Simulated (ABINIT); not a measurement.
**CsI (Pm-3m): a self-consistent loop beyond G0W0, cycle by cycle**

How far does self-consistency move the gap of CsI (Pm-3m)?

Calculated with ABINIT 10.8.3; LDA and many-body steps on it, plane waves.

This is a report of a sequence of runs, with most program output left out.

### Step 1. Set-up

The structure is cubic, space group Pm-3m (No. 221). The conventional cell has a = 4.567 Å, b = 4.567 Å, c = 4.567 Å, α = 90.00°, β = 90.00°, γ = 90.00°. Nearest to Cs lie 8 I at 3.95 Å. Nearest to I lie 8 Cs at 3.95 Å. Farther neighbours and most contacts between anions are not listed.

As a file:

```cif
data_structure
_symmetry_space_group_name_H-M 'P 1'
_symmetry_Int_Tables_number 1
_cell_length_a 4.5667
_cell_length_b 4.5667
_cell_length_c 4.5667
_cell_angle_alpha 90.000
_cell_angle_beta 90.000
_cell_angle_gamma 90.000
_cell_volume 95.24
loop_
_atom_site_label
_atom_site_type_symbol
_atom_site_fract_x
_atom_site_fract_y
_atom_site_fract_z
_atom_site_occupancy
Cs1 Cs 0.00000 0.00000 0.00000 1
I2 I 0.50000 0.50000 0.50000 1
```

The cell and positions come from the Crystallography Open Database and are kept as given unless a step says otherwise. Spin-orbit coupling is left out unless a step names it.

### Step 2. Empty states on the mesh, 2×2×2 mesh, 51 bands

This step: ABINIT 10.8.3; DFT, LDA, plane waves, norm-conserving pseudopotentials.

The sums over transitions need many empty states on a uniform mesh; this step solves for them.

run.abi reads:

```
acell 3*1.0 Angstrom
rprim 
  4.566700000000 0.000000000000 0.000000000000
  0.000000000000 4.566700000000 0.000000000000
  0.000000000000 0.000000000000 4.566700000000
ntypat 2
znucl 55 53
natom 2
typat 1 2
xred 
  0.000000000000 0.000000000000 0.000000000000
  0.500000000000 0.500000000000 0.500000000000
pp_dirpath "pseudos"
pseudos "Cs.upf, I.upf"
ecut 31
ngkpt 2 2 2
nshiftk 1
shiftk 0 0 0
kptopt 1
chksymbreak 0
iscf -2
irdden 1
istwfk *1
nband 51
nbdbuf 4
tolwfr 1e-09
nstep 60
prtvol 0
indata_prefix "in"
outdata_prefix "out"
tmpdata_prefix "tmp"
```

Run with:

```sh
$ OMP_NUM_THREADS=1 mpirun -n 4 abinit run.abi > log
```

Elapsed: 8.6 s, on 4 MPI ranks of Arm Neoverse V2, shared host; peak memory 0.29 GiB; 34 s of CPU time.

This step gave:

```
gap                                                           : 3.524 eV
k of the valence top                                          : 0.5, 0.5, 0
k of the conduction bottom                                    : 0, 0, 0
least direct gap                                              : 3.612 eV
k points computed                                             : 4
lowest point of the top converged band, above the valence top : 25.04 eV
```

On this mesh the gap is 3.524 eV.

The density comes from a self-consistent run that is not shown.

### Step 3. Screening, 2×2×2 mesh, 47 bands, screening to 87.1 eV

The RPA dielectric matrix is built and inverted for each q.

This step: RPA screening on LDA, plane waves, norm-conserving pseudopotentials.

Edit run.abi of step 2 so:

```diff
@@ -20,10 +20,11 @@
 chksymbreak 0
-iscf -2
-irdden 1
 istwfk *1
-nband 51
-nbdbuf 4
-tolwfr 1e-09
-nstep 60
-prtvol 0
+occopt 1
+irdwfk 1
+optdriver 3
+nband 47
+ecuteps 3.2
+inclvkb 2
+awtr 1
+symchi 1
 indata_prefix "in"
```

Elapsed: 3.5 s, on 4 MPI ranks; peak memory 0.54 GiB; 14 s of CPU time.

Numbers from this step:

```yaml
eps_infinity_with_local_fields_on_this_mesh_along_the_program_s_q_direction: 4.382
the_same_without_local_fields: 5.204
plasma_frequency: 15.22 eV
plane_waves_in_the_screening_matrix: 179
```

Local fields lower ε∞ by 16 %. On a Γ-centred mesh this coarse the value itself is usually too large, while a short band sum pulls it down.

### Step 4. G0W0

The self-energy is evaluated for the states that the input lists, and the levels follow from it, in one-shot runs by the linearised quasiparticle equation.

This step: G0W0 on LDA, plane waves, norm-conserving pseudopotentials.

Edit run.abi of step 3 so:

```diff
@@ -23,8 +23,17 @@
 irdwfk 1
-optdriver 3
+optdriver 4
 nband 47
+gwcalctyp 0
+ecutsigx 31
+symsigma 1
+nkptgw 2
+kptgw 
+  0.5000000000 0.5000000000 0.0000000000
+  0.0000000000 0.0000000000 0.0000000000
+bdgw 
+  6 10
+  6 11
 ecuteps 3.2
-inclvkb 2
-awtr 1
-symchi 1
+irdscr 1
+ppmodel 1
 indata_prefix "in"
```

The job ended after 3.5 s (4 MPI ranks; peak memory 0.57 GiB).

Numbers from this step:

```yaml
g0w0_gap_on_the_points_computed: 5.259 eV
starting_gap_on_the_mesh: 3.524 eV
k_of_the_valence_top: 0.5, 0.5, 0
k_of_the_conduction_bottom: 0, 0, 0
z_at_the_valence_top: 0.804
z_at_the_conduction_bottom: 0.837
least_direct_g0w0_gap_on_the_computed_points: 5.353 eV
```

The gap on the mesh goes from 3.52 eV to 5.26 eV, a correction of +1.74 eV.

### Step 5. QSGW, cycle 1

This step: QSGW on LDA, plane waves, norm-conserving pseudopotentials.

Edit run.abi of step 4 so:

```diff
@@ -25,12 +25,16 @@
 nband 47
-gwcalctyp 0
+gwcalctyp 28
 ecutsigx 31
-symsigma 1
-nkptgw 2
+symsigma 0
+nkptgw 4
 kptgw 
+  0.0000000000 0.0000000000 0.0000000000
+  0.5000000000 0.0000000000 0.0000000000
   0.5000000000 0.5000000000 0.0000000000
-  0.0000000000 0.0000000000 0.0000000000
+  0.5000000000 0.5000000000 0.5000000000
 bdgw 
-  6 10
-  6 11
+  1 14
+  1 14
+  1 14
+  1 14
 ecuteps 3.2
@@ -38,2 +42,3 @@
 ppmodel 1
+rhoqpmix 0.3
 indata_prefix "in"
```

Wall time 7 s (4 MPI ranks); peak memory 0.92 GiB.

Numbers from this step:

```yaml
quasiparticle_gap_on_the_mesh: 5.63 eV
gap_of_the_density_functional_on_the_mesh: 3.524 eV
k_of_the_valence_top: 0.5, 0.5, 0
k_of_the_conduction_bottom: 0, 0, 0
z_at_the_valence_top: 1
z_at_the_conduction_bottom: 1
least_direct_quasiparticle_gap_on_the_computed_points: 5.721 eV
```

Against G0W0 in ABINIT (2×2×2 mesh, 47 bands, screening to 87.1 eV, Godby-Needs plasmon pole), the gap moves by +0.371 eV.

### Step 6. Screening, 2×2×2 mesh, 47 bands, screening to 87.1 eV

This step: RPA screening on LDA, plane waves, norm-conserving pseudopotentials.

Edit run.abi of step 5 so:

```diff
@@ -23,22 +23,13 @@
 irdwfk 1
-optdriver 4
+optdriver 3
 nband 47
+ecuteps 3.2
+inclvkb 2
+awtr 1
+symchi 1
 gwcalctyp 28
-ecutsigx 31
-symsigma 0
-nkptgw 4
-kptgw 
-  0.0000000000 0.0000000000 0.0000000000
-  0.5000000000 0.0000000000 0.0000000000
-  0.5000000000 0.5000000000 0.0000000000
-  0.5000000000 0.5000000000 0.5000000000
-bdgw 
-  1 14
-  1 14
-  1 14
-  1 14
-ecuteps 3.2
-irdscr 1
-ppmodel 1
-rhoqpmix 0.3
+mbpt_sciss 2.166 eV
+nqptdm 1
+qptdm 
+  0 0 0
 indata_prefix "in"
```

It took 3.1 s on 4 MPI ranks; peak memory 0.54 GiB.

This step gave:

```
ε∞ with local fields, on this mesh, along the program's q direction : 3.521
the same without local fields                                       : 4.064
plasma frequency                                                    : 15.22 eV
plane waves in the screening matrix                                 : 179
```

This screening uses the functional's bands under a rigid shift, the mean opening of the cycle before.

### Step 7. Screening, 2×2×2 mesh, 47 bands, screening to 87.1 eV

This step: RPA screening on LDA from quasiparticle energies and orbitals, plane waves, norm-conserving pseudopotentials.

Edit run.abi of step 6 so:

```diff
@@ -29,7 +29,9 @@
 symchi 1
+irdqps 1
 gwcalctyp 28
-mbpt_sciss 2.166 eV
-nqptdm 1
+nqptdm 3
 qptdm 
-  0 0 0
+  0.5000000000 0.0000000000 0.0000000000
+  0.5000000000 0.5000000000 0.0000000000
+  0.5000000000 0.5000000000 0.5000000000
 indata_prefix "in"
```

mrgscr.stdin reads:

```
2
merged
q0_SCR
out_SCR
1
```

Run with:

```sh
$ OMP_NUM_THREADS=1 mpirun -n 4 abinit run.abi > log; mrgscr < mrgscr.stdin
```

Elapsed: 2.8 s, on 4 MPI ranks; peak memory 0.12 GiB; 11 s of CPU time.

This step gave:

```yaml
plasma_frequency: 15.22 eV
plane_waves_in_the_screening_matrix: 179
```

This screening reads the quasiparticle levels of the cycle before.

### Step 8. QSGW, cycle 2

The corrected levels of the last cycle go back in.

This step: QSGW on LDA, plane waves, norm-conserving pseudopotentials.

Edit run.abi of step 7 so:

```diff
@@ -23,12 +23,10 @@
 irdwfk 1
-optdriver 3
+optdriver 4
 nband 47
-ecuteps 3.2
-inclvkb 2
-awtr 1
-symchi 1
-irdqps 1
 gwcalctyp 28
-nqptdm 3
-qptdm 
+ecutsigx 31
+symsigma 0
+nkptgw 4
+kptgw 
+  0.0000000000 0.0000000000 0.0000000000
   0.5000000000 0.0000000000 0.0000000000
@@ -36,2 +34,12 @@
   0.5000000000 0.5000000000 0.5000000000
+bdgw 
+  1 14
+  1 14
+  1 14
+  1 14
+ecuteps 3.2
+irdscr 1
+ppmodel 1
+irdqps 1
+rhoqpmix 0.3
 indata_prefix "in"
```

Run with:

```sh
$ OMP_NUM_THREADS=1 mpirun -n 4 abinit run.abi > log
```

Elapsed: 7.1 s, on 4 MPI ranks; peak memory 0.92 GiB.

This step gave:

- quasiparticle gap on the mesh: 5.942 eV
- gap of the density functional on the mesh: 3.524 eV
- k of the valence top: 0.5, 0.5, 0
- k of the conduction bottom: 0, 0, 0
- least direct quasiparticle gap on the computed points: 6.038 eV

Against the cycle before, the gap moves by +0.312 eV.

### Step 9. Screening, 2×2×2 mesh, 47 bands, screening to 87.1 eV

This step: RPA screening on LDA, plane waves, norm-conserving pseudopotentials.

Edit run.abi of step 8 so:

```diff
@@ -23,23 +23,13 @@
 irdwfk 1
-optdriver 4
+optdriver 3
 nband 47
+ecuteps 3.2
+inclvkb 2
+awtr 1
+symchi 1
 gwcalctyp 28
-ecutsigx 31
-symsigma 0
-nkptgw 4
-kptgw 
-  0.0000000000 0.0000000000 0.0000000000
-  0.5000000000 0.0000000000 0.0000000000
-  0.5000000000 0.5000000000 0.0000000000
-  0.5000000000 0.5000000000 0.5000000000
-bdgw 
-  1 14
-  1 14
-  1 14
-  1 14
-ecuteps 3.2
-irdscr 1
-ppmodel 1
-irdqps 1
-rhoqpmix 0.3
+mbpt_sciss 2.471 eV
+nqptdm 1
+qptdm 
+  0 0 0
 indata_prefix "in"
```

The job ended after 3.1 s (4 MPI ranks; peak memory 0.54 GiB; 12 s of CPU time).

This step gave:

| Property | Result |
| --- | --- |
| ε∞ with local fields, on this mesh, along the program's q direction | 3.438 |
| the same without local fields | 3.955 |
| plasma frequency | 15.22 eV |
| plane waves in the screening matrix | 179 |

This screening uses the functional's bands under a rigid shift, the mean opening of the cycle before.

### Step 10. Screening, 2×2×2 mesh, 47 bands, screening to 87.1 eV

This step: RPA screening on LDA from quasiparticle energies and orbitals, plane waves, norm-conserving pseudopotentials.

Edit run.abi of step 9 so:

```diff
@@ -29,7 +29,9 @@
 symchi 1
+irdqps 1
 gwcalctyp 28
-mbpt_sciss 2.471 eV
-nqptdm 1
+nqptdm 3
 qptdm 
-  0 0 0
+  0.5000000000 0.0000000000 0.0000000000
+  0.5000000000 0.5000000000 0.0000000000
+  0.5000000000 0.5000000000 0.5000000000
 indata_prefix "in"
```

mrgscr.stdin is that of step 7.

Run with:

```sh
$ OMP_NUM_THREADS=1 mpirun -n 4 abinit run.abi > log; mrgscr < mrgscr.stdin
```

Run time: 2.8 s. Hardware: 4 MPI ranks; peak memory 0.12 GiB; 11 s of CPU time.

Numbers from this step:

* plasma frequency: 15.22 eV
* plane waves in the screening matrix: 179

This screening reads the quasiparticle levels of the cycle before.

### Step 11. QSGW, cycle 3

This step: QSGW on LDA, plane waves, norm-conserving pseudopotentials.

Edit run.abi of step 10 so:

```diff
@@ -23,12 +23,10 @@
 irdwfk 1
-optdriver 3
+optdriver 4
 nband 47
-ecuteps 3.2
-inclvkb 2
-awtr 1
-symchi 1
-irdqps 1
 gwcalctyp 28
-nqptdm 3
-qptdm 
+ecutsigx 31
+symsigma 0
+nkptgw 4
+kptgw 
+  0.0000000000 0.0000000000 0.0000000000
   0.5000000000 0.0000000000 0.0000000000
@@ -36,2 +34,12 @@
   0.5000000000 0.5000000000 0.5000000000
+bdgw 
+  1 14
+  1 14
+  1 14
+  1 14
+ecuteps 3.2
+irdscr 1
+ppmodel 1
+irdqps 1
+rhoqpmix 0.3
 indata_prefix "in"
```

Run with:

```sh
$ OMP_NUM_THREADS=1 mpirun -n 4 abinit run.abi > log
```

Elapsed: 7.1 s, on 4 MPI ranks; peak memory 0.92 GiB.

This step gave:

```yaml
quasiparticle_gap_on_the_mesh: 5.938 eV
gap_of_the_density_functional_on_the_mesh: 3.524 eV
k_of_the_valence_top: 0.5, 0.5, 0
k_of_the_conduction_bottom: 0, 0, 0
least_direct_quasiparticle_gap_on_the_computed_points: 6.088 eV
```

Against the cycle before, the gap moves by −0.004 eV.

### Step 12. Screening, 2×2×2 mesh, 47 bands, screening to 87.1 eV

This step: RPA screening on LDA, plane waves, norm-conserving pseudopotentials.

Edit run.abi of step 11 so:

```diff
@@ -23,23 +23,13 @@
 irdwfk 1
-optdriver 4
+optdriver 3
 nband 47
+ecuteps 3.2
+inclvkb 2
+awtr 1
+symchi 1
 gwcalctyp 28
-ecutsigx 31
-symsigma 0
-nkptgw 4
-kptgw 
-  0.0000000000 0.0000000000 0.0000000000
-  0.5000000000 0.0000000000 0.0000000000
-  0.5000000000 0.5000000000 0.0000000000
-  0.5000000000 0.5000000000 0.5000000000
-bdgw 
-  1 14
-  1 14
-  1 14
-  1 14
-ecuteps 3.2
-irdscr 1
-ppmodel 1
-irdqps 1
-rhoqpmix 0.3
+mbpt_sciss 2.522 eV
+nqptdm 1
+qptdm 
+  0 0 0
 indata_prefix "in"
```

It took 3.1 s on 4 MPI ranks; peak memory 0.54 GiB; 12 s of CPU time.

Numbers from this step:

```yaml
eps_infinity_with_local_fields_on_this_mesh_along_the_program_s_q_direction: 3.425
the_same_without_local_fields: 3.938
plasma_frequency: 15.22 eV
plane_waves_in_the_screening_matrix: 179
```

This screening uses the functional's bands under a rigid shift, the mean opening of the cycle before.

### Step 13. Screening, 2×2×2 mesh, 47 bands, screening to 87.1 eV

This step: RPA screening on LDA from quasiparticle energies and orbitals, plane waves, norm-conserving pseudopotentials.

Edit run.abi of step 12 so:

```diff
@@ -29,7 +29,9 @@
 symchi 1
+irdqps 1
 gwcalctyp 28
-mbpt_sciss 2.522 eV
-nqptdm 1
+nqptdm 3
 qptdm 
-  0 0 0
+  0.5000000000 0.0000000000 0.0000000000
+  0.5000000000 0.5000000000 0.0000000000
+  0.5000000000 0.5000000000 0.5000000000
 indata_prefix "in"
```

mrgscr.stdin is that of step 10.

Run with:

```sh
$ OMP_NUM_THREADS=1 mpirun -n 4 abinit run.abi > log; mrgscr < mrgscr.stdin
```

It took 2.8 s on 4 MPI ranks; peak memory 0.12 GiB.

This step gave:

| Quantity | Value |
| --- | --- |
| plasma frequency | 15.22 eV |
| plane waves in the screening matrix | 179 |

This screening reads the quasiparticle levels of the cycle before.

### Step 14. QSGW, cycle 4

This step: QSGW on LDA, plane waves, norm-conserving pseudopotentials.

Edit run.abi of step 13 so:

```diff
@@ -23,12 +23,10 @@
 irdwfk 1
-optdriver 3
+optdriver 4
 nband 47
-ecuteps 3.2
-inclvkb 2
-awtr 1
-symchi 1
-irdqps 1
 gwcalctyp 28
-nqptdm 3
-qptdm 
+ecutsigx 31
+symsigma 0
+nkptgw 4
+kptgw 
+  0.0000000000 0.0000000000 0.0000000000
   0.5000000000 0.0000000000 0.0000000000
@@ -36,2 +34,12 @@
   0.5000000000 0.5000000000 0.5000000000
+bdgw 
+  1 14
+  1 14
+  1 14
+  1 14
+ecuteps 3.2
+irdscr 1
+ppmodel 1
+irdqps 1
+rhoqpmix 0.3
 indata_prefix "in"
```

Run with:

```sh
$ OMP_NUM_THREADS=1 mpirun -n 4 abinit run.abi > log
```

The job ended after 7.1 s (4 MPI ranks; peak memory 0.92 GiB; 28 s of CPU time).

Numbers from this step:

```
quasiparticle gap on the mesh                         : 6.031 eV
gap of the density functional on the mesh             : 3.524 eV
k of the valence top                                  : 0.5, 0.5, 0
k of the conduction bottom                            : 0, 0, 0
least direct quasiparticle gap on the computed points : 6.079 eV
```

Against the cycle before, the gap moves by +0.093 eV.

### Step 15. Screening, 2×2×2 mesh, 47 bands, screening to 87.1 eV

This step: RPA screening on LDA, plane waves, norm-conserving pseudopotentials.

Edit run.abi of step 14 so:

```diff
@@ -23,23 +23,13 @@
 irdwfk 1
-optdriver 4
+optdriver 3
 nband 47
+ecuteps 3.2
+inclvkb 2
+awtr 1
+symchi 1
 gwcalctyp 28
-ecutsigx 31
-symsigma 0
-nkptgw 4
-kptgw 
-  0.0000000000 0.0000000000 0.0000000000
-  0.5000000000 0.0000000000 0.0000000000
-  0.5000000000 0.5000000000 0.0000000000
-  0.5000000000 0.5000000000 0.5000000000
-bdgw 
-  1 14
-  1 14
-  1 14
-  1 14
-ecuteps 3.2
-irdscr 1
-ppmodel 1
-irdqps 1
-rhoqpmix 0.3
+mbpt_sciss 2.537 eV
+nqptdm 1
+qptdm 
+  0 0 0
 indata_prefix "in"
```

Run time: 3.1 s. Hardware: 4 MPI ranks; peak memory 0.54 GiB; 12 s of CPU time.

This step gave:

```
ε∞ with local fields, on this mesh, along the program's q direction : 3.421
the same without local fields                                       : 3.933
plasma frequency                                                    : 15.22 eV
plane waves in the screening matrix                                 : 179
```

This screening uses the functional's bands under a rigid shift, the mean opening of the cycle before.

### Step 16. Screening, 2×2×2 mesh, 47 bands, screening to 87.1 eV

This step: RPA screening on LDA from quasiparticle energies and orbitals, plane waves, norm-conserving pseudopotentials.

Edit run.abi of step 15 so:

```diff
@@ -29,7 +29,9 @@
 symchi 1
+irdqps 1
 gwcalctyp 28
-mbpt_sciss 2.537 eV
-nqptdm 1
+nqptdm 3
 qptdm 
-  0 0 0
+  0.5000000000 0.0000000000 0.0000000000
+  0.5000000000 0.5000000000 0.0000000000
+  0.5000000000 0.5000000000 0.5000000000
 indata_prefix "in"
```

mrgscr.stdin is that of step 13.

Run with:

```sh
$ OMP_NUM_THREADS=1 mpirun -n 4 abinit run.abi > log; mrgscr < mrgscr.stdin
```

Wall time 2.7 s (4 MPI ranks); peak memory 0.12 GiB.

This step gave:

```yaml
plasma_frequency: 15.22 eV
plane_waves_in_the_screening_matrix: 179
```

This screening reads the quasiparticle levels of the cycle before.

### Step 17. QSGW, cycle 5

This step: QSGW on LDA, plane waves, norm-conserving pseudopotentials.

Edit run.abi of step 16 so:

```diff
@@ -23,12 +23,10 @@
 irdwfk 1
-optdriver 3
+optdriver 4
 nband 47
-ecuteps 3.2
-inclvkb 2
-awtr 1
-symchi 1
-irdqps 1
 gwcalctyp 28
-nqptdm 3
-qptdm 
+ecutsigx 31
+symsigma 0
+nkptgw 4
+kptgw 
+  0.0000000000 0.0000000000 0.0000000000
   0.5000000000 0.0000000000 0.0000000000
@@ -36,2 +34,12 @@
   0.5000000000 0.5000000000 0.5000000000
+bdgw 
+  1 14
+  1 14
+  1 14
+  1 14
+ecuteps 3.2
+irdscr 1
+ppmodel 1
+irdqps 1
+rhoqpmix 0.3
 indata_prefix "in"
```

Run with:

```sh
$ OMP_NUM_THREADS=1 mpirun -n 4 abinit run.abi > log
```

It took 7.1 s on 4 MPI ranks; peak memory 0.92 GiB.

This step gave:

- quasiparticle gap on the mesh: 6.026 eV
- gap of the density functional on the mesh: 3.524 eV
- k of the valence top: 0.5, 0.5, 0
- k of the conduction bottom: 0, 0, 0
- least direct quasiparticle gap on the computed points: 6.115 eV

Against the cycle before, the gap moves by −0.005 eV.

### Step 18. Side by side

Times are wall times on 4 MPI ranks of Arm Neoverse V2, shared host, good to a factor of about two. A run's time includes the screening step that it read.

| run | mesh | bands | screening cutoff (eV) | DFT gap (eV) | gap on the mesh (eV) | direct (eV) | ε∞ used | time |
| --- | --- | --- | --- | --- | --- | --- | --- | --- |
| G0W0 | 2×2×2 | 47 | 87.1 | 3.524 | 5.259 | 5.353 | 4.38 | 7.1 s |
| QSGW, cycle 1 | 2×2×2 | 47 | 87.1 | 3.524 | 5.630 | 5.721 | 4.38 | 10 s |
| QSGW, cycle 2 | 2×2×2 | 47 | 87.1 | 3.524 | 5.942 | 6.038 | 3.52 | 13 s |
| QSGW, cycle 3 | 2×2×2 | 47 | 87.1 | 3.524 | 5.938 | 6.088 | 3.44 | 13 s |
| QSGW, cycle 4 | 2×2×2 | 47 | 87.1 | 3.524 | 6.031 | 6.079 | 3.42 | 13 s |
| QSGW, cycle 5 | 2×2×2 | 47 | 87.1 | 3.524 | 6.026 | 6.115 | 3.42 | 13 s |

### Step 19. What came out

```json
{
  "G0W0": "5.259 eV",
  "QSGW, cycle 1": "5.630 eV",
  "QSGW, cycle 2": "5.942 eV",
  "QSGW, cycle 3": "5.938 eV",
  "QSGW, cycle 4": "6.031 eV",
  "QSGW, cycle 5": "6.026 eV",
  "known limits": "not at the basis limit; no spin-orbit coupling; coarse k mesh"
}
```

**Reading.** Only the bands that the input lists are updated; the others, empty or deep, keep the functional's energies or take a rigid shift. QSGW ends at 6.03 eV, +0.77 eV from G0W0, after 5 cycles that took 59 s beside the first screening; the last moved the gap by 0.005 eV. Bands and cutoff are finite, so the gap is not at the basis limit. The miss can reach some tenths of an eV and take either sign; the mesh is an error of its own. The 2×2×2 mesh is coarse for this cell, which bears on the long-range parts of exchange and screening. In the updated screening the q = 0 part is built from Kohn-Sham bands under a rigid shift, the other q from the quasiparticle levels. The many-body steps are scalar-relativistic: spin-orbit coupling is not in them.

[Paths, hosts, dates, memory and timing lines, banners, echoed tables and standing remarks are left out of the program output.]

[Logs are printed without paths, hosts, clocks, repeated set-up lines and the standing remarks that a program may print on its own settings, such as how far it seeks lower states.]

[Runs of the session that timed out or met a known fault of the program may be left out.]

[Hosts, paths, dates, database ids (printed as entryN), source tags and the programs' standing remarks are cut or masked in the printed files.]

[G0W0 gaps are taken among the corrected bands and points alone; a level outside them can change the order at an edge.]

[Where the unnamed code stands beside ABINIT at settings called matched, ABINIT's density can come from a denser mesh and the files from another edition; pairs whose starting gaps differed by over 0.03 eV were left out, so agreement reads better than it is.]
